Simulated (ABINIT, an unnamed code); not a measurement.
# KCl (Pm-3m): third-order response, part 3 of 3

Aim: Raman and infrared lines of KCl (Pm-3m).

ABINIT 10.8.3; DFT LDA, scalar-relativistic, plane waves, PseudoDojo norm-conserving pseudopotentials.

So far, mean static dielectric tensor (ions relaxed, fixed cell): step 6 (zone-centre analysis) 7.01.

### 8. A second program

A second program on the same cell, potentials, cutoff and meshes tests the implementation of the phonon response, not its convergence. Its field response is summed in its own way.

This step: DFT LDA, scalar-relativistic, plane waves, PseudoDojo norm-conserving pseudopotentials (unnamed code).

Input file input.yaml:

```yaml
crystal:
  lattice:
    - [3.6353676981, 0.0, 0.0]
    - [0.0, 3.6353676981, 0.0]
    - [0.0, 0.0, 3.6353676981]
  atoms:
    - { symbol: K, position: [0.0, 0.0, 0.0] }
    - { symbol: Cl, position: [0.5, 0.5, 0.5] }
kpoints:
  mp_grid: { grid: [6, 6, 6] }
hamiltonian:
  xc: lda
  pseudopotentials: { kind: nc, accuracy: standard }
scf:
  occupations: { method: fixed }
output:
  eigenvalues: true
basis:
  ecutwfc: 870.764
phonons:
  method: dfpt
  dielectric: true
  rigid_motions: translations
  raman: true
```

The run is started by

```bash
dft run input.yaml --threads 2 --pin off --max-ram 4096MiB --backend cpu --events-out ev --progress --plain --runs-dir out
```

What it wrote:

```text
Warning: basis.ecutwfc = 870.764 eV is below the records' recommended 979.609905 eV, and the density's cutoff is lower with it unless basis.ecutrho_ratio is high enough to keep the records' density cutoff: compare with a run at a higher cutoff
Engine: dft, aarch64-unknown-linux-gnu
Pseudopotentials: kind: nc
Pseudopotential: K, nc, valence charge 9, recommended cutoff 979.609905 eV (normal), K.nc.paw (PseudoDojo's, or run here from an input of PseudoDojo's; its table is named by hamiltonian.pseudopotentials.accuracy)
Pseudopotential: Cl, nc, valence charge 7, recommended cutoff 761.918815 eV (normal), Cl.nc.paw (PseudoDojo's, or run here from an input of PseudoDojo's; its table is named by hamiltonian.pseudopotentials.accuracy)
Functional definition: SPW92
  exchange = slater_x
  correlation = pw_c
Crystal: 2 atoms, lattice volume = 48.045 Å³
Basis set: ecut = 870.764 eV, 2801 PW (Γ), exchange–correlation on 72×72×72 points (8 copies of the dense FFT grid, shifted against one another)
Bands: 12, of which v1, the nominal top of the filled ones, is band 8 counted from 1 (7 counted from 0)
Symmetry: 48 space group operations
k-points: 40 of 216 (irreducible under 8 space group operations, time reversal used)
Non-local potential: K, projectors of the file, l = 0: 2, l = 1: 2, l = 2: 2
Non-local potential: Cl, projectors of the file, l = 0: 2, l = 1: 2, l = 2: 2
Initial density: superposition of atomic densities (chi_scale 0.1, normalization cell, long waves kept (reshape's long-wave potential 0.00 eV rms))
Initial wavefunctions: pseudopotential atomic-orbital guess
Functional: x = slater, c = lda
SCF iter   1: F=—  HF=-1265.264191 eV  |F-HF|=—  |Δ(HF+E_count)|=         —  Δρ=5.39e-2  dr2=2.18e0  ethr=3.10e-3  ⟨swp⟩=6.5  Hψ=3101  notcnv=0  defer=67
preconditioner: auto → none  [insulator: Δε(μ)=3.746 eV  Ē_g=15.015 eV  n_scr=6 (ndim 8)  ℏωp=20.0 eV  f_vac=0.000  ε∞_Penn≈2.8]
SCF iter   2: F=—  HF=-1264.392330 eV  |F-HF|=—  |Δ(HF+E_count)|=   8.72e-1  Δρ=1.40e-2  dr2=1.10e-1  ethr=3.10e-3  ⟨swp⟩=4.0  Hψ=1537  notcnv=0  defer=44
SCF iter   3: F=—  HF=-1264.359377 eV  |F-HF|=—  |Δ(HF+E_count)|=   3.30e-2  Δρ=4.81e-3  dr2=8.74e-3  ethr=6.87e-4  ⟨swp⟩=2.4  Hψ=725  notcnv=0  defer=74
SCF iter   4: F=—  HF=-1264.358148 eV  |F-HF|=—  |Δ(HF+E_count)|=   1.23e-3  Δρ=1.18e-3  dr2=3.86e-4  ethr=5.46e-5  ⟨swp⟩=4.0  Hψ=909  notcnv=0  defer=74
SCF iter   5: F=—  HF=-1264.358192 eV  |F-HF|=—  |Δ(HF+E_count)|=   4.40e-5  Δρ=7.72e-5  dr2=3.59e-6  ethr=2.41e-6  ⟨swp⟩=2.5  Hψ=690  notcnv=0  defer=74
SCF iter   6: F=—  HF=-1264.358191 eV  |F-HF|=—  |Δ(HF+E_count)|=   1.01e-6  Δρ=2.03e-5  dr2=2.34e-7  ethr=2.24e-8  ⟨swp⟩=2.5  Hψ=821  notcnv=0  defer=47
SCF iter   7: F=—  HF=-1264.358190 eV  |F-HF|=—  |Δ(HF+E_count)|=   6.83e-7  Δρ=3.57e-6  dr2=6.63e-9  ethr=1.46e-9  ⟨swp⟩=2.0  Hψ=608  notcnv=0  defer=24
SCF iter   8: F=—  HF=-1264.358190 eV  |F-HF|=—  |Δ(HF+E_count)|=   2.20e-9  Δρ=5.63e-7  dr2=1.34e-10  ethr=4.14e-11  ⟨swp⟩=2.8  Hψ=791  notcnv=0  defer=24
SCF iter   9: F=-1264.358190 eV  HF=-1264.358190 eV  |F-HF|=1.82e-12  |Δ(HF+E_count)|=  5.41e-11  Δρ=7.68e-8  dr2=1.69e-12  ethr=1.00e-12  ⟨swp⟩=12.3  Hψ=4347  notcnv=0
SCF 1 converged in 9 iterations: F = -1264.358190 eV  dr2 = 1.69e-12
DFPT response loops at Γ: preconditioner auto → none (the input reference at scf.mixing.eps_inf says where Resta's filter doesn't serve); β = 0.50; Broyden in place of MSR1
── the response to a field inside a basis, on 8×8×8 k-points: an SCF that follows is theirs, and a resumed run solves both again ──
Bands: 9, of which v1, the nominal top of the filled ones, is band 8 counted from 1 (7 counted from 0)
k-points: 20 of 512
Initial density: handed on by an earlier stage of this run
Initial wavefunctions: pseudopotential atomic-orbital guess (no wavefunctions were taken with the density)
Eigensolver: Dense (20 Hₖ)
SCF iter   1: F=—  HF=-1264.357587 eV  |F-HF|=—  |Δ(HF+E_count)|=         —  Δρ=2.00e-4  dr2=1.34e-6  ethr=1.00e-1
preconditioner: auto → none  [insulator: Δε(μ)=5.575 eV  Ē_g=14.164 eV  n_scr=6 (ndim 8)  ℏωp=20.0 eV  f_vac=0.000  ε∞_Penn≈3.0]
SCF iter   2: F=—  HF=-1264.357587 eV  |F-HF|=—  |Δ(HF+E_count)|=   7.49e-7  Δρ=9.95e-5  dr2=3.22e-7  ethr=8.39e-9
SCF iter   3: F=—  HF=-1264.357588 eV  |F-HF|=—  |Δ(HF+E_count)|=   2.75e-7  Δρ=7.82e-6  dr2=2.68e-8  ethr=2.01e-9
SCF iter   4: F=-1264.357588 eV  HF=-1264.357588 eV  |F-HF|=1.14e-12  |Δ(HF+E_count)|=   9.23e-9  Δρ=3.94e-7  dr2=2.45e-11  ethr=1.68e-10
SCF 1 converged in 4 iterations: F = -1264.357588 eV  dr2 = 2.45e-11
DFPT response loops at Γ: mixed as the last ones told, above
DFPT response loops at Γ: mixed as the last ones told, above
SCF converged after 9 iterations
Free energy (F): -1264.358190 eV
Harris-Foulkes:  -1264.358190 eV  (|F-HF|=1.82e-12)
Internal energy: -1264.358190 eV  (E = F + TS)
E sigma→0 (E₀):  -1264.358190 eV
Fermi energy:    3.364581 eV
--- Per-component energies (eV) ---
  E_band       = -99.531154
  E_kinetic    = 432.619696
  E_local      = -863.714222  (includes V_loc(G=0)·N_el)
  E_nonlocal   = 178.356450
  E_hartree    = 211.225281
  E_xc         = -292.226063
  E_vxc        = -269.243670  (∫ρ·V_xc dr)
  E_ewald      = -930.619332
  E_smearing   = -0.000000  (= −TS)
  E_closure    = -0.000000  (closes the sum)
  Σ components = -1264.358190   (vs F -1264.358190, Δ=0.00e0)
--- Band table (eV; the first three rows and the last of 40) ---
  k-point 0: bands = [... 4 lower, -7.6754, 3.1262, 3.1262, 3.1262, 8.4898, 9.3913, 9.3913, 14.1760]
  k-point 1: bands = [... 4 lower, -7.6353, 2.4695, 3.1091, 3.1091, 9.1884, 9.6506, 10.1424, 14.0829]
  k-point 2: bands = [... 4 lower, -7.5341, 1.4591, 3.0724, 3.0724, 10.3698, 10.5596, 11.6294, 14.0597]
  k-point 39: bands = [... 4 lower, -7.9614, 1.5518, 1.5518, 1.5518, 12.3034, 12.3034, 12.3034, 13.7478]
--- Phonons (Γ-DFPT): 2 representative perturbations + reference, on 40 of 216 k-points (Σ response iterations 6) ---
  k mesh reduced under 8 symmetry operations, with k and −k counted as one. Each operation leaves every solved perturbation unchanged. A smaller set is not considered because the run solves the response to a homogeneous field
  ASR residual: 2.113e-4 → 0.000e0 eV/Å²; symmetrization residual: 1.230e-6 eV/Å²
  ASR residual per site (eV/Å²): 2.11e-4 8.81e-5
  Γ frequencies (cm⁻¹): 0.00 0.00 0.00 136.27 136.27 136.27
  ε∞ (high-frequency dielectric tensor):
        2.828334    -0.000000     0.000000
       -0.000000     2.828334     0.000000
        0.000000     0.000000     2.828334
  ε⁰ (static dielectric tensor: ions relaxed, cell fixed):
        6.993908    -0.000000    -0.000000
       -0.000000     6.993908    -0.000000
       -0.000000    -0.000000     6.993908
  ε⁰ − ε∞ (ionic part):
        4.165574    -0.000000    -0.000000
       -0.000000     4.165574    -0.000000
       -0.000000    -0.000000     4.165574
  softest optical mode at Γ: 136.27 cm⁻¹; the repairs (sum rule, projections) moved no ω² at Γ by more than (1.24 cm⁻¹)²
  Born effective charges Z* (e; rows j = field, columns β = displacement):
    site 0:
         1.18498    0.00000    0.00000
        -0.00000    1.18498    0.00000
         0.00000    0.00000    1.18498
    site 1:
        -1.18498   -0.00000    0.00000
         0.00000   -1.18498    0.00000
         0.00000    0.00000   -1.18498
  Z* charge neutrality: 5.288e-4 e pre-enforcement
  solved inside a basis spanned on kpoints, on 8×8×8 k-points: ε∞ is read to err by 5.7e-3, Z* by 9.7e-3 e (field_mesh: kpoints solves on kpoints); Z* is corrected for what the basis lacks
  Raman tensors (in the event stream and the table raman_tensors.tsv): an entry may err by 4.8e-4 Å², one of the second-order susceptibility by 3.8e-20 pm/V (basis, points and sum rule); their sum over the sites missed zero by 7.694e-21 Å² ahead of its enforcement
  optical modes at Γ without the LO–TO term, one row a degenerate level:
      ω (cm⁻¹)  modes    IR ((D/Å)²/amu)  static Raman (Å⁴/amu)  depolarisation
        136.27      3             5.2272                 0.0000               —
  optical modes at Γ + LO–TO along q̂ = [1.0000, 0.0000, 0.0000]:
      ω (cm⁻¹)  modes    IR ((D/Å)²/amu)  static Raman (Å⁴/amu)  depolarisation
        136.27      2             3.4848                 0.0000               —
        214.28      1             1.7424                 0.0000               —
  optical modes at Γ + LO–TO along q̂ = [0.0000, 1.0000, 0.0000]:
      ω (cm⁻¹)  modes    IR ((D/Å)²/amu)  static Raman (Å⁴/amu)  depolarisation
        136.27      2             3.4848                 0.0000               —
        214.28      1             1.7424                 0.0000               —
  optical modes at Γ + LO–TO along q̂ = [0.0000, 0.0000, 1.0000]:
      ω (cm⁻¹)  modes    IR ((D/Å)²/amu)  static Raman (Å⁴/amu)  depolarisation
        136.27      2             3.4848                 0.0000               —
        214.28      1             1.7424                 0.0000               —
```

Run time: 1.9 min. Hardware: 2 threads of Arm Neoverse N1, shared host; peak memory 0.57 GiB.

Read from the output:

```yaml
sum_rule_residual_before_enforcement: 2.11e-4 eV/Å²
miss_of_the_charge_sum_rule: 5.29e-4 e
estimated_error_of_the_dielectric_tensor: 0.005720
estimated_error_of_the_born_charges: 0.009729 e
mean_high_frequency_dielectric_constant: 2.828
largest_born_charge_in_size_third_of_the_trace: 1.185 e
mean_static_dielectric_constant: 6.994
```

Transverse modes. Infrared lines, with heights relative to the strongest:

```csv
position (cm⁻¹),label,"IR intensity ((D/Å)²/amu), degenerate modes summed, relative"
136,T1u,100
```

### 9. Side by side: ABINIT PseudoDojo and the unnamed code, PseudoDojo

Numbers from this step:

* root-mean-square difference: 0.01 cm⁻¹
* largest difference: 0.01 cm⁻¹

Frequencies side by side, by row:

```
q (reciprocal lattice)  mode  ABINIT PseudoDojo (cm⁻¹)  unnamed, PseudoDojo (cm⁻¹)
                 0 0 0     1                         0                          0
                 0 0 0     2                         0                          0
                 0 0 0     3                         0                          0
                 0 0 0     4                     136.3                      136.3
                 0 0 0     5                     136.3                      136.3
                 0 0 0     6                     136.3                      136.3
```

The two runs side by side. Further quantities:

```csv
quantity,ABINIT PseudoDojo,"unnamed code, PseudoDojo"
mean ε∞,2.835,2.828
"largest Born charge in size (e; the first before, the second after the charge sum rule)",1.189,1.185
summed IR intensity ((D/Å)²/amu),5.242,5.227
summed Raman activity (Å⁴/amu),0,0
```

At the zone centre the largest difference (acoustic modes at Γ apart) is 0.007 % of the highest mode.

### 10. What came out

```json
{
  "space group after relaxation": "Pm-3m",
  "volume per atom": "24.0 Å³",
  "highest optical zone-centre mode (no LO-TO term)": "136.3 cm⁻¹",
  "highest mode moved by the LO-TO term": "214.3 cm⁻¹",
  "mean high-frequency dielectric constant": "2.84",
  "largest Born charge in size (third of the trace)": "1.19 e",
  "mean static dielectric constant": "7.01",
  "imaginary optical modes at the zone centre (no q mesh in this session)": "none",
  "largest difference from the unnamed code, PseudoDojo": "0.01 cm⁻¹"
}
```

What this shows: No mode is Raman active in this structure; the strongest infrared line lies at 136 cm⁻¹. At the LDA level the optical modes of KCl (Pm-3m) at the zone centre (no LO-TO term) lie at 136 cm⁻¹. Along the directions run, the highest mode that the macroscopic field moves lies at 214 cm⁻¹. Lattice motion raises the mean dielectric constant from 2.835 to 7.013. The Born charge of Cl is -1.189 e against a formal charge of -1, somewhat above it. The Lyddane-Sachs-Teller relation holds: (ωLO/ωTO)² is 2.47 and ε₀/ε∞ is 2.47. ABINIT PseudoDojo and the unnamed code, PseudoDojo agree to 0.01 cm⁻¹ (0.007 % of the highest mode compared) on all solved modes but the acoustic ones at Γ, without the LO-TO term. These are harmonic frequencies at zero temperature: anharmonic shifts and linewidths and thermal expansion are left out. The unnamed code warns that the cutoff lies 11 % under the one recommended for these files; agreement at one cutoff is not convergence. The structure comes from a database by way of an earlier relaxation and need not be the phase that is stable at ambient conditions.

[Host names and launcher messages were left out of these logs when they were recorded.]

[Logs are printed without paths, hosts, clocks, repeated set-up lines and the standing remarks that a program may print on its own settings, such as how far it seeks lower states.]

[Hosts, paths, dates, database ids (printed as entryN), source tags and the programs' standing remarks are cut or masked in the printed files.]
